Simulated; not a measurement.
## Sharvin conductance of Hf (P6_3/mmc)

Is Hf (P6_3/mmc) a good ballistic conductor?

Method: plane-wave DFT, PBE, PAW files; ballistic transport by layer matching (Landauer), zero bias.

Report form: the programs' logs are mostly left out.

## Step 1: The starting structure

Symmetry: P6_3/mmc, No. 194, hexagonal system. Conventional cell: a = 3.197 Å, b = 3.197 Å, c = 5.058 Å, α = 90.00°, β = 90.00°, γ = 120.00°. Nearest to Hf lie 12 Hf at 3.13 to 3.20 Å.

## Step 2: The bulk crystal

A single point of the primitive cell comes first: the pressure and the density of states show where the cell and the Fermi level stand, and the states by energy give velocity sums over the whole Fermi surface.

input.yaml reads:

```yaml
crystal:
  lattice:
    - [3.1967, 0.0, 0.0]
    - [-1.59835, 2.7684234083, 0.0]
    - [0.0, 0.0, 5.0578]
  atoms:
    - { symbol: Hf, position: [0.3333333333, 0.6666666667, 0.25] }
    - { symbol: Hf, position: [0.6666666667, 0.3333333333, 0.75] }
hamiltonian:
  xc: pbe
scf:
  occupations: { method: fermi_dirac, width: 0.05 }
kpoints:
  mp_grid: { grid: [15, 15, 8] }
output:
  states_by_energy: { minimum_broadening: 0.025 }
  dos: { projected: false, e_range: [-8, 6], de: 0.05 }
  forces: true
  stress: true
  write_potential: true
  write_density: true
  volumetric_format: npy
  elf: true
```

Launch:

```
$ dft run input.yaml --threads 4 --pin off --max-ram 15360MiB --backend cpu --events-out ev --progress --plain --runs-dir out
```

Elapsed: 5.1 min, on 4 threads of Arm Neoverse V1, shared host; peak memory 1.5 GiB; 18 min of CPU time.

Numbers from this step:

* free energy: -31442.7301 eV
* energy at zero smearing: -31442.7239 eV
* Fermi energy: 19.90 eV
* pressure: 0.7599 GPa

The density of states has structure finer than the step of the table below, so its rows give means over 0.25 eV, whole bins alone (the curve runs from -8 to 1.55 eV). Peaks (eV: height): -2.050: 2.17, -0.750: 3.83, 0.450: 3.70.

Cut short of the highest computed levels, where the bands run out. The density of states by energy, zero at the Fermi level; means over each step:

| energy (eV) | density of states (states/eV a cell) |
| --- | --- |
| -7.50 | 1.6e-4 |
| -7.25 | 0.0393 |
| -7.00 | 0.0933 |
| -6.75 | 0.131 |
| -6.50 | 0.163 |
| -6.25 | 0.194 |
| -6.00 | 0.226 |
| -5.75 | 0.260 |
| -5.50 | 0.295 |
| -5.25 | 0.336 |
| -5.00 | 0.382 |
| -4.75 | 0.436 |
| -4.50 | 0.506 |
| -4.25 | 0.598 |
| -4.00 | 0.748 |
| -3.75 | 1.07 |
| -3.50 | 1.51 |
| -3.25 | 1.37 |
| -3.00 | 1.35 |
| -2.75 | 1.53 |
| -2.50 | 1.70 |
| -2.25 | 1.71 |
| -2.00 | 1.82 |
| -1.75 | 1.36 |
| -1.50 | 1.90 |
| -1.25 | 2.47 |
| -1.00 | 3.17 |
| -0.75 | 3.37 |
| -0.50 | 1.31 |
| -0.25 | 1.22 |
| 0.00 | 1.45 |
| 0.25 | 2.82 |
| 0.50 | 3.52 |
| 0.75 | 3.47 |
| 1.00 | 3.27 |
| 1.25 | 2.79 |

Electrostatic potential energy in the ac plane at fractional y = 0.333, with atoms of Hf within 0.2 Å of it. With pseudopotentials it is smooth inside the atoms' cores, unlike the true potential.

Ten even steps from '0' (-22 eV) to '9' (22 eV):
```
9999999887777789
9999998765444678
8999987642111357
7899986410000036
7899875200000014
7899875100110004
7899875100110004
7899875200000014
7899986410000036
8999987642111357
9999998765444678
9999999887777789
9999999998888899
9999999999999999
9888889999999999
8877788999999999
7766778999999998
7655667899999998
7555567899999988
7555567899999988
7655667899999998
7766778999999998
8877788999999999
9888889999999999
9999999999999999
9999999998888899
```
Columns run along a (3.2 Å; values clipped at the 3rd and 97th percentile), rows up along c (5.1 Å). Atoms in or near the plane, at fractional coordinates: Hf at (0.67, 0.75).

Valence density in the ac plane at fractional y = 0.333, with atoms of Hf within 0.2 Å of it. It is the smooth field of the valence electrons, not physical close to the nuclei.

Ten steps, logarithmic in the rise over the least value, from '0' (0 e/Å³) to '9' (32 e/Å³):
```
0000000001111000
0000000012333210
0000000234555421
0000001356777542
1000002468998753
1000012579999863
1000012579999863
1000002468998753
0000001356777542
0000000234555421
0000000012333210
0000000001111000
0000000000000000
0000000000000000
0000000000000000
0000000000000000
0111110000000000
1122210000000000
1223221000000000
1223221000000000
1122210000000000
0111110000000000
0000000000000000
0000000000000000
0000000000000000
0000000000000000
```
Columns run along a (3.2 Å), rows up along c (5.1 Å). Atoms in or near the plane, at fractional coordinates: Hf at (0.67, 0.75).

ELF in the ac plane at fractional y = 0.333, with atoms of Hf within 0.2 Å of it. It is the smooth field of the valence electrons, not physical close to the nuclei.

Values, 22 rows by 16 columns, each cell a mean:
```
0.27 0.38 0.46 0.47 0.41 0.30 0.20 0.15 0.16 0.21 0.26 0.26 0.23 0.18 0.15 0.18
0.18 0.31 0.44 0.47 0.36 0.22 0.14 0.17 0.30 0.44 0.53 0.55 0.48 0.34 0.20 0.14
0.14 0.23 0.37 0.40 0.28 0.16 0.17 0.33 0.55 0.71 0.77 0.78 0.74 0.61 0.40 0.20
0.16 0.18 0.30 0.33 0.22 0.15 0.26 0.52 0.74 0.82 0.84 0.84 0.83 0.78 0.61 0.33
0.19 0.16 0.25 0.28 0.19 0.16 0.34 0.64 0.81 0.84 0.81 0.80 0.84 0.83 0.72 0.44
0.20 0.16 0.25 0.28 0.19 0.16 0.35 0.66 0.82 0.84 0.81 0.80 0.84 0.84 0.73 0.45
0.16 0.17 0.29 0.32 0.21 0.15 0.27 0.55 0.76 0.83 0.84 0.84 0.84 0.79 0.63 0.35
0.14 0.22 0.36 0.39 0.27 0.16 0.18 0.36 0.59 0.73 0.79 0.80 0.76 0.65 0.43 0.22
0.17 0.30 0.44 0.46 0.35 0.21 0.14 0.19 0.33 0.48 0.57 0.59 0.52 0.38 0.23 0.14
0.25 0.37 0.46 0.48 0.41 0.29 0.19 0.15 0.17 0.24 0.29 0.30 0.26 0.19 0.15 0.17
0.32 0.36 0.39 0.39 0.37 0.33 0.28 0.24 0.22 0.22 0.22 0.22 0.22 0.22 0.23 0.27
0.27 0.24 0.22 0.22 0.23 0.26 0.30 0.35 0.40 0.43 0.44 0.44 0.44 0.41 0.37 0.32
0.18 0.15 0.15 0.15 0.15 0.17 0.23 0.34 0.47 0.58 0.63 0.64 0.61 0.52 0.39 0.26
0.14 0.15 0.17 0.18 0.17 0.15 0.18 0.28 0.45 0.61 0.70 0.71 0.66 0.52 0.33 0.19
0.16 0.21 0.27 0.28 0.24 0.19 0.17 0.24 0.41 0.60 0.71 0.73 0.66 0.48 0.27 0.17
0.19 0.28 0.35 0.37 0.32 0.24 0.19 0.22 0.38 0.58 0.70 0.72 0.65 0.45 0.25 0.17
0.20 0.29 0.36 0.38 0.33 0.25 0.19 0.22 0.38 0.58 0.70 0.72 0.64 0.45 0.24 0.17
0.16 0.22 0.28 0.30 0.26 0.20 0.17 0.24 0.40 0.59 0.71 0.73 0.65 0.48 0.27 0.16
0.14 0.15 0.18 0.19 0.17 0.16 0.18 0.28 0.45 0.61 0.70 0.72 0.66 0.51 0.32 0.19
0.17 0.15 0.14 0.15 0.15 0.17 0.22 0.33 0.47 0.58 0.64 0.65 0.62 0.52 0.38 0.25
0.25 0.22 0.21 0.21 0.22 0.24 0.29 0.35 0.41 0.45 0.47 0.48 0.46 0.43 0.38 0.31
0.32 0.34 0.35 0.35 0.34 0.32 0.30 0.27 0.25 0.25 0.25 0.25 0.25 0.25 0.27 0.29
```
Columns run along a (3.2 Å), rows up along c (5.1 Å). Atoms in or near the plane, at fractional coordinates: Hf at (0.67, 0.75).

The pressure of 0.76 GPa shows that this functional would expand the cell, by an amount that the stiffness sets; the lattice is kept as given.

## Step 3: Current along the normal of (001)

The cell is set up so that its first two vectors span the (001) plane. A perfect crystal passes every channel, so the count of right-moving states at the Fermi level is the result. The mesh across the current, 30×30, is finer than the density's, because channels open and close sharply across the zone. Energies from -0.27 to 0.27 eV in steps of 0.036 eV cover the slope of the Fermi function at 300 K, so the program can form a conductance.

input.yaml, the sections that differ from step 2:

```yaml
kpoints:
  mp_grid: { grid: [14, 14, 8] }
output:
  transmission:
    leads: [[0, 0]]
    kmesh: [30, 30]
    e_range: [-0.27, 0.27]
    de: 0.036
# crystal, hamiltonian, scf: as in step 2
```

Wall time 39 s (4 threads); peak memory 0.41 GiB.

Numbers from this step:

* free energy: -31442.7308 eV
* energy at zero smearing: -31442.7254 eV
* cell area: 8.850 Å²
* ballistic conductance of the lead: 5.94e14 S/m²
* estimated errors of the lead's conductance: 0, 7.5, 0.5 % (band edges, k-mesh, distance from neutral)
* lead conductance per cell: 0.6780 G₀

Per spin. Table of open channels, zone mean, lead by energy, zero at the Fermi level:

| energy (eV) | open channels, zone mean, lead |
| --- | --- |
| -0.270 | 0.513 |
| -0.234 | 0.547 |
| -0.198 | 0.618 |
| -0.162 | 0.631 |
| -0.126 | 0.631 |
| -0.090 | 0.624 |
| -0.054 | 0.624 |
| -0.018 | 0.68 |
| 0.018 | 0.68 |
| 0.054 | 0.707 |
| 0.090 | 0.733 |
| 0.126 | 0.773 |
| 0.162 | 0.847 |
| 0.198 | 0.913 |
| 0.234 | 1.02 |
| 0.270 | 1.04 |

Open channels over k1 and k2. At -0.0180 eV from the Fermi level (the log's summary may quote the solved energy on the other side of it).

Values, 12 rows by 16 columns, each cell a mean:
```
0.00 0.00 0.00 0.21 0.80 0.27 0.00 0.00 0.00 0.00 0.67 2.00 2.00 2.00 1.47 0.19
0.43 0.00 0.00 0.00 0.00 0.00 0.00 0.00 0.00 0.00 0.67 2.00 2.00 2.00 2.00 1.79
1.63 0.08 0.00 0.00 0.00 0.00 0.00 0.00 0.00 0.00 0.00 1.39 2.00 2.00 2.00 2.00
1.63 0.08 0.00 0.00 0.16 1.07 1.20 1.20 0.59 0.05 0.00 0.11 0.99 1.73 2.00 2.00
0.00 0.00 0.00 0.00 0.40 1.47 2.00 2.00 1.81 1.36 0.35 0.00 0.00 0.00 0.00 0.00
0.00 0.00 0.00 0.00 0.24 1.20 2.00 2.00 2.00 1.92 1.49 0.24 0.00 0.00 0.00 0.00
0.00 0.00 0.00 0.00 0.00 0.59 1.45 1.91 2.00 2.00 1.67 1.27 0.00 0.00 0.00 0.00
0.80 0.80 0.80 0.16 0.00 0.00 0.28 1.32 1.60 1.60 1.40 1.27 0.00 0.00 0.00 0.00
2.00 2.00 2.00 2.00 1.25 0.13 0.00 0.00 0.37 0.80 0.80 0.16 0.00 0.00 0.00 1.07
2.00 2.00 2.00 2.00 2.00 1.09 0.00 0.00 0.00 0.00 0.00 0.00 0.00 0.00 0.00 0.21
0.37 1.71 2.00 2.00 2.00 1.73 0.00 0.00 0.00 0.00 0.00 0.00 0.00 0.00 0.00 0.00
0.00 0.16 1.36 2.00 2.00 1.73 0.00 0.00 0.00 0.00 0.27 1.44 1.44 0.69 0.00 0.00
```
Columns: k1 (b1) from -0.5 to 0.467; rows upwards: k2 (b2) from -0.5 to 0.467.

K parallel (0, 0); listed up to 1.5 Å⁻¹. Im kz of the slowest decaying states against energy, zero at the Fermi level:

| energy (eV) | decay 1 (Å⁻¹) | decay 2 (Å⁻¹) | decay 3 (Å⁻¹) |
| --- | --- | --- | --- |
| -0.270 | 0.167 | 0.588 | 1.39 |
| -0.234 | 0.153 | 0.580 | 1.38 |
| -0.198 | 0.138 | 0.573 | 1.38 |
| -0.162 | 0.120 | 0.564 | 1.38 |
| -0.126 | 0.0990 | 0.556 | 1.37 |
| -0.090 | 0.0708 | 0.548 | 1.37 |
| -0.054 | 0.00963 | 0.539 | 1.37 |
| -0.018 | 0.531 | 1.36 | - |
| 0.018 | 0.522 | 1.36 | - |
| 0.054 | 0.513 | 1.36 | - |
| 0.090 | 0.503 | 1.35 | - |
| 0.126 | 0.494 | 1.35 | - |
| 0.162 | 0.484 | 1.35 | - |
| 0.198 | 0.474 | 1.34 | - |
| 0.234 | 0.463 | 1.34 | - |
| 0.270 | 0.453 | 1.34 | - |

The program's largest error estimate for it is 7.5 %, from the k-mesh.

By hand: G/A = G0 N/A = 7.748×10⁻⁵ S × 0.6780 / 8.850×10⁻²⁰ m² = 0.594×10¹⁵ S/m², with N the thermal mean of the channels per spin.

## Step 4: Current along the normal of (100)

The cell is set up so that its first two vectors span the (100) plane. A perfect crystal passes every channel, so the count of right-moving states at the Fermi level is the result.

System of this step: Hf. It takes space group P6_3/mmc (No. 194, hexagonal). The conventional cell has a = 3.197 Å, b = 3.197 Å, c = 5.058 Å, α = 90.00°, β = 90.00°, γ = 120.00°. Nearest to Hf lie 12 Hf at 3.13 to 3.20 Å. built on the (1 0 0) plane.

input.yaml reads:

```yaml
crystal:
  lattice:
    - [3.1967, 0.0, 0.0]
    - [0.0, 5.0578, 0.0]
    - [0.0, 0.0, 5.5368468166]
  atoms:
    - { symbol: Hf, position: [0.5, 0.75, 0.1666666667] }
    - { symbol: Hf, position: [0.0, 0.25, 0.3333333333] }
    - { symbol: Hf, position: [0.0, 0.75, 0.6666666667] }
    - { symbol: Hf, position: [0.5, 0.25, 0.8333333333] }
hamiltonian:
  xc: pbe
scf:
  occupations: { method: fermi_dirac, width: 0.05 }
kpoints:
  mp_grid: { grid: [12, 8, 7] }
output:
  transmission:
    leads: [[0, 0]]
    kmesh: [26, 16]
    e_range: [-0.27, 0.27]
    de: 0.036
```

The job ended after 5.2 min (4 threads; peak memory 0.79 GiB).

Numbers from this step:

```
free energy                                : -62885.4596 eV
energy at zero smearing                    : -62885.4471 eV
Fermi energy                               : 19.91 eV
cell area                                  : 16.17 Å²
ballistic conductance of the lead          : 5.16e14 S/m²
estimated errors of the lead's conductance : 0, 6.1, 0 % (band edges, k-mesh, distance from neutral)
lead conductance per cell                  : 1.076 G₀
```

Per spin. Table of open channels, zone mean, lead by energy, zero at the Fermi level:

| energy (eV) | open channels, zone mean, lead |
| --- | --- |
| -0.270 | 0.976 |
| -0.234 | 1.04 |
| -0.198 | 1.02 |
| -0.162 | 1.00 |
| -0.126 | 1.02 |
| -0.090 | 1.04 |
| -0.054 | 1.05 |
| -0.018 | 1.08 |
| 0.018 | 1.09 |
| 0.054 | 1.10 |
| 0.090 | 1.15 |
| 0.126 | 1.17 |
| 0.162 | 1.32 |
| 0.198 | 1.37 |
| 0.234 | 1.48 |
| 0.270 | 1.74 |

Open channels over k1 and k2. At -0.0180 eV from the Fermi level (the log's summary may quote the solved energy on the other side of it).

Ten even steps from '_' (0.00) to '@' (4.00):
```
++##++++++++++++::++::::::++::::::++::++++++++++++##
++::::++++++++::++++::::::::::::::++++::++++++++::::
++::::::++++++::++::::::::::::::::::++::++++++::::::
____::____++____::::::::++++++::::::::____++____::__
________________::::::++++++++++::::::______________
________________::::++++++++++++++::::______________
__________________::++++++++++++++::________________
__________________++++++++++++++++++________________
__________________::++++++++++++++::________________
________________::::++++++++++++++::::______________
________________::::::++++++++++::::::______________
____::____++____::::::::++++++::::::::____++____::__
++::::::++++++::++::::::::::::::::::++::++++++::::::
++::::++++++++::++++::::::::::::::++++::++++++++::::
++##++++++++++++::++::::::++::::::++::++++++++++++##
@@@@++++++++++++++____++++++++++____++++++++++++++@@
```
Columns: k1 (b1) from -0.5 to 0.462; rows upwards: k2 (b2) from -0.5 to 0.438.

K parallel (0, 0); listed up to 1.5 Å⁻¹. Table of Im kz of the slowest decaying states by energy, zero at the Fermi level:

| energy (eV) | decay 1 (Å⁻¹) | decay 2 (Å⁻¹) | decay 3 (Å⁻¹) | decay 4 (Å⁻¹) |
| --- | --- | --- | --- | --- |
| -0.270 | 0.219 | 0.344 | 0.497 | 0.628 |
| -0.234 | 0.219 | 0.347 | 0.491 | 0.618 |
| -0.198 | 0.219 | 0.350 | 0.485 | 0.607 |
| -0.162 | 0.219 | 0.352 | 0.479 | 0.597 |
| -0.126 | 0.218 | 0.354 | 0.472 | 0.586 |
| -0.090 | 0.216 | 0.356 | 0.466 | 0.574 |
| -0.054 | 0.215 | 0.358 | 0.459 | 0.563 |
| -0.018 | 0.213 | 0.360 | 0.453 | 0.551 |
| 0.018 | 0.210 | 0.362 | 0.446 | 0.539 |
| 0.054 | 0.208 | 0.363 | 0.439 | 0.527 |
| 0.090 | 0.205 | 0.365 | 0.432 | 0.514 |
| 0.126 | 0.202 | 0.366 | 0.425 | 0.501 |
| 0.162 | 0.198 | 0.367 | 0.418 | 0.487 |
| 0.198 | 0.194 | 0.368 | 0.410 | 0.473 |
| 0.234 | 0.190 | 0.369 | 0.403 | 0.459 |
| 0.270 | 0.185 | 0.370 | 0.395 | 0.444 |

The ballistic conductance of the lead is 5.2e14 S/m², 13 % under the 5.9e14 S/m² of the last finished run, no more than the error estimates, leads' steps apart, of 7.5 and 6.1 % together.

## Step 5: Figures of merit

This step: plane-wave DFT, PBE, PAW files; ballistic transport by layer matching (Landauer), zero bias; Drude sums at 300 K from the states by energy.

Numbers from this step:

| Item | Value |
| --- | --- |
| neutral level | 0.003939 eV from the run's Fermi level |
| DOS at the Fermi level | 1.392 states/eV a cell |
| DOS at the Fermi level per atom | 0.6958 states/eV an atom |
| plasma energies | 4.090, 4.090, 4.278 eV |
| r.m.s. Fermi speed | 460842 m/s |
| resistivity × relaxation time, principal values | 2.67e-21, 2.92e-21, 2.92e-21 Ω m s |
| resistivity × relaxation time | 2.84e-21 Ω m s |

Conductivity over relaxation time, 300 K, Cartesian axes of the cell (S/(m s)):

```
341922000000000000000                  3163                     0
                 3163 341922000000000000000                     0
                    0                     0 373994000000000000000
```

Table of density of states, thermal kernel of 300 K by energy, zero at the neutral level; read off at these points:

| energy (eV) | density of states, thermal kernel of 300 K (states/eV a cell) |
| --- | --- |
| -1.50 | 2.04 |
| -1.35 | 2.32 |
| -1.20 | 2.52 |
| -1.05 | 2.80 |
| -0.95 | 3.10 |
| -0.85 | 3.37 |
| -0.80 | 3.35 |
| -0.65 | 2.83 |
| -0.50 | 1.39 |
| -0.35 | 1.16 |
| -0.20 | 1.33 |
| -0.05 | 1.33 |
| 0.00 | 1.39 |
| 0.05 | 1.52 |
| 0.20 | 2.53 |
| 0.30 | 3.64 |
| 0.35 | 3.61 |
| 0.50 | 3.26 |
| 0.65 | 3.22 |
| 0.75 | 3.41 |
| 0.80 | 3.38 |
| 0.95 | 3.33 |
| 1.05 | 3.20 |
| 1.20 | 3.12 |
| 1.35 | 2.92 |
| 1.50 | 2.87 |

The squared plasma energy by chemical potential, zero at the neutral level:

| chemical potential (eV) | xx = yy (eV²) | zz (eV²) |
| --- | --- | --- |
| -1.50 | 12.1 | 18.4 |
| -1.40 | 13.3 | 21.2 |
| -1.35 | 14.3 | 23.2 |
| -1.25 | 16.8 | 29.3 |
| -1.20 | 17.9 | 32.5 |
| -1.10 | 19.6 | 37.5 |
| -1.00 | 20.5 | 40.3 |
| -0.95 | 20.7 | 40.4 |
| -0.85 | 20.8 | 37.3 |
| -0.75 | 20.1 | 31.1 |
| -0.70 | 19.1 | 27.2 |
| -0.60 | 16.3 | 18.4 |
| -0.55 | 15.1 | 14.6 |
| -0.45 | 13.9 | 10.6 |
| -0.35 | 14.6 | 12.3 |
| -0.30 | 15.1 | 13.6 |
| -0.20 | 15.7 | 15.9 |
| -0.10 | 16.2 | 17.3 |
| -0.05 | 16.4 | 17.9 |
| 0.00 | 16.7 | 18.3 |
| 0.05 | 17.1 | 18.7 |
| 0.10 | 17.7 | 19.2 |
| 0.20 | 19.8 | 20.4 |
| 0.30 | 24.0 | 22.5 |
| 0.35 | 26.3 | 24.7 |
| 0.45 | 29.8 | 28.7 |
| 0.55 | 31.3 | 31.5 |
| 0.60 | 31.5 | 32.4 |
| 0.70 | 30.8 | 33.3 |
| 0.75 | 30.3 | 33.2 |
| 0.85 | 28.2 | 32.9 |
| 0.95 | 24.3 | 31.6 |
| 1.00 | 22.2 | 29.9 |
| 1.10 | 18.5 | 25.3 |
| 1.20 | 19.6 | 21.0 |
| 1.25 | 20.9 | 19.3 |
| 1.35 | 22.3 | 19.4 |
| 1.40 | 22.7 | 20.7 |
| 1.50 | 22.4 | 24.2 |

The last column is rho x lambda for a spherical Fermi surface alone. Sharvin, by row:

| run | G per area (S/m²) | 0.75 / (G per area) (Ω m²) |
| --- | --- | --- |
| hkl001 | 5.94e14 | 1.26e-15 |
| hkl100 | 5.16e14 | 1.45e-15 |

(Part 1 of 2 ends here.)

[Logs are printed without paths, hosts, clocks, repeated set-up lines and the standing remarks that a program may print on its own settings, such as how far it seeks lower states.]

[Hosts, paths, dates, database ids (printed as entryN), source tags and the programs' standing remarks are cut or masked in the printed files.]
